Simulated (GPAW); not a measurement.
# AgBr (Fm-3m): how ε∞ follows the gap

The empty bands of AgBr (Fm-3m) are shifted up rigidly by Δ, and ε∞ is computed for each shift.

Symmetry: Fm-3m, No. 225, cubic system. The conventional cell has a = 5.740 Å, b = 5.740 Å, c = 5.740 Å, α = 90.00°, β = 90.00°, γ = 90.00°. Ag on site a is surrounded by 6 Br at 2.87 Å. Br on site b is surrounded by 6 Ag at 2.87 Å.

Method: GPAW 26.7.0, PBE, RPA, k-mesh 10×10×10, local fields up to 50 eV, Lorentzian half width 0.15 eV.

Launch of the response step: `OMP_NUM_THREADS=1 python df.py`. The series took 2.7 min in all, its band step included, on 1 thread of Arm Neoverse V1, with other jobs on the host.

| Δ (eV) | ε∞ |
| --- | --- |
| 0.00 | 5.780 |
| 0.40 | 5.456 |
| 0.80 | 5.179 |
| 1.20 | 4.939 |
| 1.60 | ? |
| 2.00 | 4.542 |

With one effective transition at E₀ and fixed dipole strength, ε∞ − 1 = A/(E₀ + Δ), so 1/(ε∞ − 1) is linear in Δ.

Working, on the rows shown:

| x = Δ (eV) | y = 1/(ε∞ − 1) |
| --- | --- |
| 0 | 0.209205 |
| 0.4 | 0.224417 |
| 0.8 | 0.239292 |
| 1.2 | 0.253872 |
| 2 | 0.282326 |

Means: x̄ = 0.88, ȳ = 0.24182. Σ(x − x̄)(y − ȳ) = 0.08648, Σ(x − x̄)² = 2.368. Slope = 0.08648 / 2.368 = 0.03652; intercept = ȳ − slope · x̄ = 0.20968. Turned back into ε∞, the line misses the rows shown by at most 0.011.

**Question.** Fill in the last column of the withheld row.

**Answer.** At x = 1.6 the line gives y = 0.26812, that is 4.730. The run gave 4.728, so the interpolation is off by 0.0017, 0.1 % of the range in the table.

Refitted with all rows, the slope is 0.03655 and the intercept 0.20968. These give E₀ = intercept/slope = 5.7 eV, far above the least direct gap of 2.62 eV: most of the screening comes from transitions well over the edge. Over the first step ε∞ falls by 14 % per eV. The cell comes from an older database entry, whose edges can be off by a per cent or so. Excitons are left out; PBE gaps are as a rule too small. The values come from a sum over the points of one k-mesh and carry its error, which grows as the direct gap shrinks. This version of GPAW has incomplete matrix elements in the optical limit, which can lower ε − 1 by up to a tenth where first-row anions or d states rule. Spin-orbit coupling is left out.
